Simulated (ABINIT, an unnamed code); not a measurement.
# Excitons of Ag3SI (Pm-3m): kernels and approximations, part 2 of 3

Aim: the absorption spectrum of Ag3SI (Pm-3m) with electron-hole interaction, and what each part of the kernel does.

ABINIT 10.8.3 and the unnamed code; PBEsol and many-body steps on it, plane waves. Known limits of the many-body steps: not at the basis limit; d shell near the gap, gap tends to lie low; no spin-orbit coupling; coarse k mesh; bindings not settled in the k mesh.

So far. Step 4 (Self-energy, 2×2×2 mesh, 92 bands, screening to 98 eV): The gap on the mesh goes from 0.67 eV to 1.39 eV, a correction of +0.72 eV. Step 5 (Excitons): The lowest state lies at 1.503 eV, 0.119 eV under the direct gap.

### Step 6. Triplet (no exchange term)

Level of this step: Bethe-Salpeter equation on PBEsol with a scissors shift, plane waves, norm-conserving pseudopotentials (ABINIT).

Input file run.abi:

```
acell 3*1.0 Angstrom
rprim 
  4.890000000000 0.000000000000 0.000000000000
  0.000000000000 4.890000000000 0.000000000000
  0.000000000000 0.000000000000 4.890000000000
ntypat 3
znucl 47 16 53
natom 5
typat 1 1 1 2 3
xred 
  0.500000000000 0.500000000000 0.000000000000
  0.000000000000 0.500000000000 0.500000000000
  0.500000000000 0.000000000000 0.500000000000
  0.500000000000 0.500000000000 0.500000000000
  0.000000000000 0.000000000000 0.000000000000
pp_dirpath "pseudos"
pseudos "Ag.upf, S.upf, I.upf"
ecut 37
ngkpt 2 2 2
nshiftk 1
shiftk 0 0 0
kptopt 1
chksymbreak 0
istwfk *1
occopt 1
irdwfk 1
optdriver 99
bs_calctype 1
mbpt_sciss 0.718 eV
bs_loband 29
nband 38
bs_exchange_term 0
bs_coulomb_term 11
bs_coupling 0
bs_algorithm 1
bs_freq_mesh 0 6 0.05 eV
zcut 0.15 eV
ecuteps 3.6
ecutwfn 18.5
inclvkb 2
irdscr 1
indata_prefix "in"
outdata_prefix "out"
tmpdata_prefix "tmp"
```

The run is started by

```sh
> OMP_NUM_THREADS=1 mpirun -n 4 abinit run.abi > log
```

Numbers of over 12 decimals in the logs are rounded to 6 here.

Output:

```text
.Version 10.8.3 of ABINIT. v10.8.2 released Aug 2026.

 Symmetries : space group Pm -3 m (#221); Bravais cP (primitive cubic)
[... echo of the input left out ...]
== DATASET  1 ==================================================================
-   mpi_nproc: 4, omp_nthreads: 1 (-1 if OMP is not activated)

--- !DatasetInfo
iteration_state: {dtset: 1, }
dimensions: {natom: 5, nkpt: 4, mband: 38, nsppol: 1, nspinor: 1, nspden: 1, mpw: 3016, }
cutoff_energies: {ecut:  18.5, pawecutdg:  -1.0, }
electrons: {nelect:   7.00000000E+01, charge:   0.00000000E+00, occopt:   1.00000000E+00, tsmear:   1.00000000E-02, }

 Exciton: Calculation of dielectric properties by solving the Bethe-Salpeter equation
 in frequency domain and reciprocal space on a transitions basis set.
 Based on a program developed by L. Reining, V. Olevano, F. Sottile,
 S. Albrecht, and G. Onida. Incorporated in ABINIT by M. Giantomassi.

.Using double precision arithmetic ; gwpc =  8

[... cell and pseudopotentials left out ...]
--------------------------------------------------------------------------------

 ==== K-mesh for the wavefunctions ====
 Number of points in the irreducible wedge :     4
[... list of points left out ...]
 Together with 48 symmetry operations and time-reversal symmetry
 yields     8 points in the full Brillouin Zone.

 ==== Q-mesh for the screening function ====
 Number of points in the irreducible wedge :     4
[... list of points left out ...]
 Together with 48 symmetry operations and time-reversal symmetry
 yields     8 points in the full Brillouin Zone.

 vcoul_init : cutoff-mode = AUXILIARY_FUNCTION
 q-points for optical limit:   1
     1)      0.000010    0.000020    0.000030
 setmesh: FFT mesh size selected  =    25x   25x   25
          total number of points  =        15625
[...]
average of density, n =  0.088592
 r_s =    1.3916
 omega_plasma =   28.7114 [eV]

. Writing resonant excitonic Hamiltonian on file out_BSR; file size=   0.00 [Gb].
 Direct diagonalization of the resonant excitonic Hamiltonian, Matrix size= 168
. Using LAPACK sequential version.
 Excitonic eigenvalues in eV up to n=   32
   1.45442   1.45446   1.45467   1.49335   1.49348   1.49351   2.23363   2.25717
   2.25717   2.38754   2.38761   2.38787   2.41342   2.41364   2.41369   2.86744
   2.86768   2.86768   2.94267   2.94272   2.94273   3.13483   3.13488   3.13506
   3.86752   3.88029   3.88030   4.04747   4.07852   4.07852   4.07852   4.08309

 First excitonic eigenvalue=    1.45 [eV]
 Last  excitonic eigenvalue=    8.50 [eV]

 GW  direct gap       1.62  0.00 [eV]
 EXC direct gap       1.45  0.00 [eV]
 EXC binding energy   0.17  0.00 [eV]

 Excitonic eigenvalues up to the GW energy gap [eV]
  1 (  1.45  0.00)
  2 (  1.45  0.00)
  3 (  1.45  0.00)
  4 (  1.49  0.00)
  5 (  1.49  0.00)
  6 (  1.49  0.00)

 Macroscopic dielectric function:
 omega [eV] <KS_RPA_nlf>  <GW_RPA_nlf>  <BSE>
   0.0000  20.7577   0.0000  14.7490   0.0000  16.3998   0.0000
   0.0500  20.7827   0.1646  14.7553   0.0386  16.4086   0.0550
   0.1000  20.8582   0.3337  14.7741   0.0775  16.4353   0.1105
[...]
0.4000  22.5641   1.8165  15.1669   0.3368  16.9976   0.4919
   0.4500  23.1232   2.2568  15.2841   0.3884  17.1675   0.5714

 Writing KS-RPA macroscopic dielectric function without local fields to file: out_RPA_NLF_MDF
 Writing GW-RPA macroscopic dielectric function without local fields to file: out_GW_NLF_MDF
 Writing EXC Macroscopic dielectric function to file: out_EXC_MDF

== END DATASET(S) ==============================================================
================================================================================

 -outvars: echo values of variables after computation  --------
           etotal      0.0000000000E+00
            nband          38
             nkpt           4
          spgroup         221
 [... the other variables as echoed above ...]

 Calculation completed.
```

4 MPI ranks of Intel Xeon 6975P-C (Granite Rapids), shared host.

The lowest triplet lies at 1.454 eV; without spin-orbit coupling triplets are dark, so no spectrum is read.

### Step 7. Beyond Tamm-Dancoff

Edit run.abi of step 6 so:

```diff
@@ -31,5 +31,5 @@
 nband 38
-bs_exchange_term 0
+bs_exchange_term 1
 bs_coulomb_term 11
-bs_coupling 0
+bs_coupling 1
 bs_algorithm 1
```

Output:

```text
.Version 10.8.3 of ABINIT. v10.8.2 released Aug 2026.

 Symmetries : space group Pm -3 m (#221); Bravais cP (primitive cubic)
[... echo of the input left out ...]
== DATASET  1 ==================================================================
-   mpi_nproc: 4, omp_nthreads: 1 (-1 if OMP is not activated)

--- !DatasetInfo
iteration_state: {dtset: 1, }
dimensions: {natom: 5, nkpt: 4, mband: 38, nsppol: 1, nspinor: 1, nspden: 1, mpw: 3016, }
cutoff_energies: {ecut:  18.5, pawecutdg:  -1.0, }
electrons: {nelect:   7.00000000E+01, charge:   0.00000000E+00, occopt:   1.00000000E+00, tsmear:   1.00000000E-02, }

 Exciton: Calculation of dielectric properties by solving the Bethe-Salpeter equation
 in frequency domain and reciprocal space on a transitions basis set.
 Based on a program developed by L. Reining, V. Olevano, F. Sottile,
 S. Albrecht, and G. Onida. Incorporated in ABINIT by M. Giantomassi.

.Using double precision arithmetic ; gwpc =  8

[... cell and pseudopotentials left out ...]
--------------------------------------------------------------------------------

 ==== K-mesh for the wavefunctions ====
 Number of points in the irreducible wedge :     4
[... list of points left out ...]
 Together with 48 symmetry operations and time-reversal symmetry
 yields     8 points in the full Brillouin Zone.

 ==== Q-mesh for the screening function ====
 Number of points in the irreducible wedge :     4
[... list of points left out ...]
 Together with 48 symmetry operations and time-reversal symmetry
 yields     8 points in the full Brillouin Zone.

 vcoul_init : cutoff-mode = AUXILIARY_FUNCTION
 q-points for optical limit:   1
     1)      0.000010    0.000020    0.000030
 setmesh: FFT mesh size selected  =    25x   25x   25
          total number of points  =        15625
[...]
q = (  0.000000  1.470713  0.000000) [r.l.u.]
 q = (  0.000000  0.000000  1.470713) [r.l.u.]
 q = (  1.470713  0.000000  0.000000) [r.l.u.]
 q = (  0.000000  1.470713  0.000000) [r.l.u.]
 q = (  0.000000  0.000000  1.470713) [r.l.u.]
 Number of electrons calculated from density =   69.9068; Expected =   70.0000
 average of density, n =  0.088592
 r_s =    1.3916
 omega_plasma =   28.7114 [eV]

. Writing resonant excitonic Hamiltonian on file out_BSR; file size=   0.00 [Gb].
. Writing coupling excitonic Hamiltonian on file out_BSC; file size=   0.00 [Gb].
. Direct diagonalization of the full excitonic Hamiltonian, Matrix size= 336
. Using LAPACK sequential version to solve FHv = ev with H positive definite.
 First excitonic eigenvalue:    1.50 [eV].
 Last  excitonic eigenvalue:    8.75 [eV].

 GW  direct gap       1.62  0.00 [eV]
 EXC direct gap       1.50  0.00 [eV]
 EXC binding energy   0.12  0.00 [eV]

 Excitonic eigenvalues up to the GW energy gap [eV]
169 (  1.50  0.00)
170 (  1.50  0.00)
171 (  1.50  0.00)
172 (  1.51  0.00)
173 (  1.51  0.00)
174 (  1.51  0.00)

 Macroscopic dielectric function:
 omega [eV] <KS_RPA_nlf>  <GW_RPA_nlf>  <BSE>
   0.0000  20.7577   0.0000  14.7490   0.0000  15.8892  -0.0000
   0.0500  20.7827   0.1646  14.7553   0.0386  15.8974   0.0506
   0.1000  20.8582   0.3337  14.7741   0.0775  15.9220   0.1018
[...]
0.4000  22.5641   1.8165  15.1669   0.3368  16.4393   0.4499
   0.4500  23.1232   2.2568  15.2841   0.3884  16.5950   0.5214

 Writing KS-RPA macroscopic dielectric function without local fields to file: out_RPA_NLF_MDF
 Writing GW-RPA macroscopic dielectric function without local fields to file: out_GW_NLF_MDF
 Writing EXC Macroscopic dielectric function to file: out_EXC_MDF

== END DATASET(S) ==============================================================
================================================================================

 -outvars: echo values of variables after computation  --------
           etotal      0.0000000000E+00
            nband          38
             nkpt           4
          spgroup         221
 [... the other variables as echoed above ...]

 Calculation completed.
```

This step gave:

```yaml
direct_gap_of_the_transition_levels: 1.622 eV
transitions_in_the_window: 168
lowest_state: 1.5 eV
binding_of_the_lowest_state_below_the_direct_gap: 0.1222 eV
coulomb_term_of_one_mesh_cell: 0.1864 eV
```

The binding is 0.66 times the screened Coulomb term of one mesh cell (0.19 eV), so it is not shown settled.

The lowest state lies at 1.500 eV, 0.122 eV under the direct gap.

The ε₂ has structure finer than the step of the table below, so its rows give means over 0.2 eV, whole bins alone (the curve runs from 0 to 5.95 eV). Peaks (eV: height): BSE 1.50: 25.9, 2.45: 41.2, 2.95: 33.0, 5.05: 8.81; no electron-hole interaction 1.60: 22.4, 2.60: 36.7, 3.10: 33.5, 5.25: 10.7; Kohn-Sham, no shift 0.90: 22.7, 1.85: 36.9, 2.40: 33.0, 4.50: 10.7, 5.55: 8.70.

Mean over the three Cartesian directions of q; broadening 0.15 eV; transition window only. Limits: finite bands, cutoff and mesh; d shell near the gap, gap tends to lie low; no spin-orbit coupling; coarse k mesh; exciton not shown settled in the k mesh. Table of ε₂ by photon energy; means over each step:

| photon energy (eV) | BSE | no electron-hole interaction | Kohn-Sham, no shift |
| --- | --- | --- | --- |
| 0.2 | 0.209 | 0.158 | 0.724 |
| 0.4 | 0.454 | 0.339 | 1.88 |
| 0.6 | 0.790 | 0.575 | 4.92 |
| 0.8 | 1.34 | 0.932 | 15.5 |
| 1.0 | 2.47 | 1.57 | 16.6 |
| 1.2 | 5.69 | 3.07 | 6.93 |
| 1.4 | 17.4 | 8.18 | 6.03 |
| 1.6 | 19.5 | 19.9 | 11.4 |
| 1.8 | 8.08 | 11.5 | 30.1 |
| 2.0 | 6.74 | 6.02 | 24.5 |
| 2.2 | 12.3 | 7.33 | 20.8 |
| 2.4 | 33.1 | 17.8 | 31.4 |
| 2.6 | 29.0 | 32.9 | 27.7 |
| 2.8 | 25.5 | 19.5 | 12.4 |
| 3.0 | 29.7 | 26.6 | 5.05 |
| 3.2 | 20.3 | 30.7 | 3.08 |
| 3.4 | 8.19 | 22.3 | 2.99 |
| 3.6 | 3.83 | 8.22 | 3.14 |
| 3.8 | 2.53 | 3.98 | 2.18 |
| 4.0 | 2.49 | 2.89 | 1.95 |
| 4.2 | 2.81 | 3.23 | 3.16 |
| 4.4 | 2.15 | 2.82 | 7.93 |
| 4.6 | 1.98 | 1.97 | 8.97 |
| 4.8 | 3.56 | 2.23 | 4.23 |
| 5.0 | 7.81 | 4.60 | 2.78 |
| 5.2 | 7.15 | 9.76 | 4.41 |
| 5.4 | 3.67 | 6.91 | 7.07 |
| 5.6 | 2.27 | 3.21 | 7.23 |
| 5.8 | 3.25 | 3.12 | 3.96 |

### Step 8. Dielectric constant by perturbation theory

This step: unnamed code; DFT, PBEsol, linear response to an electric field, plane waves, PAW.

The response to a uniform field gives ε∞, a yardstick for the screening that GW builds on its mesh.

Input file input.yaml:

```yaml
crystal:
  lattice:
    - [4.89, 0.0, 0.0]
    - [0.0, 4.89, 0.0]
    - [0.0, 0.0, 4.89]
  atoms:
    - { symbol: Ag, position: [0.5, 0.5, 0.0] }
    - { symbol: Ag, position: [0.0, 0.5, 0.5] }
    - { symbol: Ag, position: [0.5, 0.0, 0.5] }
    - { symbol: S, position: [0.5, 0.5, 0.5] }
    - { symbol: I, position: [0.0, 0.0, 0.0] }
kpoints:
  mp_grid: { grid: [4, 4, 4] }
hamiltonian:
  xc: pbesol
scf:
  occupations: { method: fixed }
dielectric: {}
```

The run is started by

```sh
> dft run input.yaml --threads 4 --pin off --max-ram 7372MiB --backend cpu --events-out ev --progress --plain --runs-dir out
```

Output:

```text
Engine: dft, x86_64-unknown-linux-gnu
Pseudopotentials: kind: paw
Pseudopotential: Ag, paw, valence charge 19, recommended cutoff 420 eV (normal), Ag.paw
Pseudopotential: S, paw, valence charge 6, recommended cutoff 420 eV (normal), S.paw
Pseudopotential: I, paw, valence charge 17, recommended cutoff 420 eV (normal), I.paw
Functional definition: PBEsol
  exchange = pbesol_x
  correlation = pbesol_c
[...]
site 2:
[...]
site 3:
[...]
-0.00000    0.00000   -1.53617
    site 4:
        -2.32412   -0.00000    0.00000
         0.00000   -2.32412   -0.00000
        -0.00000    0.00000   -2.32412
  Z* charge neutrality: 4.711e-3 e pre-enforcement
  solved inside a basis spanned on kpoints, on 6×6×6 k-points, its susceptibility summed on 10×10×10: ε∞ is read to err by 2.9e-2, Z* by 2.2e-2 e (field_mesh: kpoints solves on kpoints); Z* is corrected for what the basis lacks
[key lines of the parts left out:]
SCF converged after 9 iterations
Free energy (F): -30883.868567 eV
Fermi energy:    10.191133 eV
```

The job ended after 12 s (4 threads; peak memory 0.81 GiB).

The field response gives a mean ε∞ of 8.82, which the model screening below takes as its input.

### Step 9. Model screening

This step: ABINIT 10.8.3; Bethe-Salpeter equation on PBEsol with a scissors shift, plane waves, norm-conserving pseudopotentials.

Edit run.abi of step 7 so:

```diff
@@ -29,9 +29,9 @@
 mbpt_sciss 0.718 eV
-bs_loband 29
-nband 38
+bs_loband 15
+nband 41
 bs_exchange_term 1
-bs_coulomb_term 11
-bs_coupling 1
-bs_algorithm 1
-bs_freq_mesh 0 6 0.05 eV
+bs_coulomb_term 21
+bs_coupling 0
+bs_algorithm 2
+bs_freq_mesh 0 8 0.05 eV
 zcut 0.15 eV
@@ -40,3 +40,6 @@
 inclvkb 2
-irdscr 1
+mdf_epsinf 8.82
+irdden 1
+bs_haydock_niter 300
+bs_haydock_tol -0.02 0
 indata_prefix "in"
```

The run is started by

```sh
> OMP_NUM_THREADS=1 mpirun -n 4 abinit run.abi > log
```

Output:

```text
.Version 10.8.3 of ABINIT. v10.8.2 released Aug 2026.

 Symmetries : space group Pm -3 m (#221); Bravais cP (primitive cubic)
[... echo of the input left out ...]
== DATASET  1 ==================================================================
-   mpi_nproc: 4, omp_nthreads: 1 (-1 if OMP is not activated)

--- !DatasetInfo
iteration_state: {dtset: 1, }
dimensions: {natom: 5, nkpt: 4, mband: 41, nsppol: 1, nspinor: 1, nspden: 1, mpw: 3016, }
cutoff_energies: {ecut:  18.5, pawecutdg:  -1.0, }
[...]
0.0500  22.8347   0.1655  16.5804   0.0392  20.0442   0.0821
   0.1000  22.9107   0.3357  16.5996   0.0788  20.0836   0.1654
[...]
0.4000  24.6263   1.8244  16.9990   0.3422  20.9284   0.7682
   0.4500  25.1882   2.2656  17.1181   0.3944  21.1895   0.9046

== END DATASET(S) ==============================================================
================================================================================

 -outvars: echo values of variables after computation  --------
           etotal      0.0000000000E+00
            nband          41
             nkpt           4
          spgroup         221
 [... the other variables as echoed above ...]

 Calculation completed.
```

Numbers from this step:

- direct gap of the transition levels: 1.622 eV
- transitions in the window: 1008
- Coulomb term of one mesh cell: 0.4744 eV

The ε₂ has structure finer than the step of the table below, so its rows give means over 0.25 eV, whole bins alone (the curve runs from 0 to 7.95 eV). Peaks (eV: height): BSE 1.250: 25.8, 2.200: 41.6, 2.700: 35.1, 4.850: 17.4, 5.900: 12.8; no electron-hole interaction 1.600: 22.4, 2.600: 36.8, 3.100: 33.5, 5.250: 18.5, 6.700: 13.2; Kohn-Sham, no shift 0.900: 22.7, 1.850: 37.0, 2.400: 33.1, 4.500: 18.2, 5.950: 13.3.

Mean over the three Cartesian directions of q; broadening 0.15 eV; transition window only. Limits: finite bands, cutoff and mesh; d shell near the gap, gap tends to lie low; no spin-orbit coupling; coarse k mesh; exciton not shown settled in the k mesh. ε₂ against photon energy; means over each step:

| photon energy (eV) | BSE | no electron-hole interaction | Kohn-Sham, no shift |
| --- | --- | --- | --- |
| 0.25 | 0.444 | 0.205 | 0.969 |
| 0.50 | 1.09 | 0.457 | 3.08 |
| 0.75 | 2.53 | 0.842 | 12.2 |
| 1.00 | 8.19 | 1.61 | 16.3 |
| 1.25 | 21.3 | 3.94 | 6.38 |
| 1.50 | 9.64 | 14.5 | 7.92 |
| 1.75 | 6.95 | 14.8 | 24.9 |
| 2.00 | 17.2 | 6.23 | 25.0 |
| 2.25 | 35.0 | 9.01 | 24.4 |
| 2.50 | 24.9 | 27.8 | 30.4 |
| 2.75 | 31.4 | 22.9 | 16.7 |
| 3.00 | 18.7 | 26.4 | 5.33 |
| 3.25 | 6.02 | 29.7 | 3.14 |
| 3.50 | 3.09 | 14.3 | 3.44 |
| 3.75 | 2.86 | 4.85 | 2.85 |
| 4.00 | 2.87 | 3.14 | 2.77 |
| 4.25 | 2.50 | 3.50 | 6.27 |
| 4.50 | 4.50 | 2.77 | 16.0 |
| 4.75 | 13.3 | 2.96 | 9.53 |
| 5.00 | 11.8 | 7.37 | 6.89 |
| 5.25 | 5.49 | 16.2 | 9.26 |
| 5.50 | 6.75 | 8.54 | 11.5 |
| 5.75 | 9.91 | 7.13 | 10.3 |
| 6.00 | 11.0 | 9.57 | 11.8 |
| 6.25 | 11.2 | 11.6 | 5.12 |
| 6.50 | 6.40 | 10.4 | 4.20 |
| 6.75 | 3.33 | 11.2 | 4.55 |
| 7.00 | 4.65 | 4.59 | 3.04 |
| 7.25 | 3.44 | 4.49 | 4.08 |
| 7.50 | 4.23 | 4.21 | 2.85 |
| 7.75 | 2.99 | 3.17 | 3.41 |

### Step 10. Empty states on the mesh, 4×4×4 mesh, 52 bands

This step: DFT, PBEsol, plane waves, norm-conserving pseudopotentials.

Edit run.abi of step 9 so:

```diff
@@ -18,28 +18,15 @@
 ecut 37
-ngkpt 2 2 2
+ngkpt 4 4 4
 nshiftk 1
-shiftk 0 0 0
-kptopt 1
+shiftk 0.11 0.21 0.31
+kptopt 3
 chksymbreak 0
+iscf -2
+irdden 1
 istwfk *1
-occopt 1
-irdwfk 1
-optdriver 99
-bs_calctype 1
-mbpt_sciss 0.718 eV
-bs_loband 15
-nband 41
-bs_exchange_term 1
-bs_coulomb_term 21
-bs_coupling 0
-bs_algorithm 2
-bs_freq_mesh 0 8 0.05 eV
-zcut 0.15 eV
-ecuteps 3.6
-ecutwfn 18.5
-inclvkb 2
-mdf_epsinf 8.82
-irdden 1
-bs_haydock_niter 300
-bs_haydock_tol -0.02 0
+nband 52
+nbdbuf 4
+tolwfr 1e-09
+nstep 60
+prtvol 0
 indata_prefix "in"
```

Output:

```text
.Version 10.8.3 of ABINIT. v10.8.2 released Aug 2026.

 Symmetries : space group Pm -3 m (#221); Bravais cP (primitive cubic)
[... echo of the input left out ...]
== DATASET  1 ==================================================================
-   mpi_nproc: 4, omp_nthreads: 1 (-1 if OMP is not activated)

--- !DatasetInfo
iteration_state: {dtset: 1, }
dimensions: {natom: 5, nkpt: 64, mband: 52, nsppol: 1, nspinor: 1, nspden: 1, mpw: 8512, }
cutoff_energies: {ecut:  37.0, pawecutdg:  -1.0, }
[...]
0.14861    0.15104    0.15151    0.24549    0.28559    0.28805    0.46064    0.46953
   0.48315    0.48798    0.49442    0.50101    0.53550    0.53920    0.54446    0.56278
   0.57534    0.65074    0.66892    0.67258
 prteigrs : prtvol=0 or 1, do not print more k-points.

== END DATASET(S) ==============================================================
================================================================================

 -outvars: echo values of variables after computation  --------
            nband          52
             nkpt          64
          spgroup         221
 [... the other variables as echoed above ...]

 Calculation completed.
```

This step gave:

| Item | Value |
| --- | --- |
| gap | 1.002 eV |
| k of the valence top | 0.0275, -0.4475, -0.4225 |
| k of the conduction bottom | 0.0275, 0.0525, 0.0775 |
| least direct gap | 1.134 eV |
| k points computed | 64 |
| lowest point of the top converged band, above the valence top | 9.636 eV |

On this mesh the gap is 1.002 eV.

[end of part 2 of 3]

[Paths, hosts, dates, memory and timing lines, banners, echoed tables and standing remarks are left out of the program output.]

[Logs are printed without paths, hosts, clocks, repeated set-up lines and the standing remarks that a program may print on its own settings, such as how far it seeks lower states.]

[Runs of the session that timed out or met a known fault of the program may be left out.]

[Hosts, paths, dates, database ids (printed as entryN), source tags and the programs' standing remarks are cut or masked in the printed files.]

[G0W0 gaps are taken among the corrected bands and points alone; a level outside them can change the order at an edge.]

[Where the unnamed code stands beside ABINIT at settings called matched, ABINIT's density can come from a denser mesh and the files from another edition; pairs whose starting gaps differed by over 0.03 eV were left out, so agreement reads better than it is.]
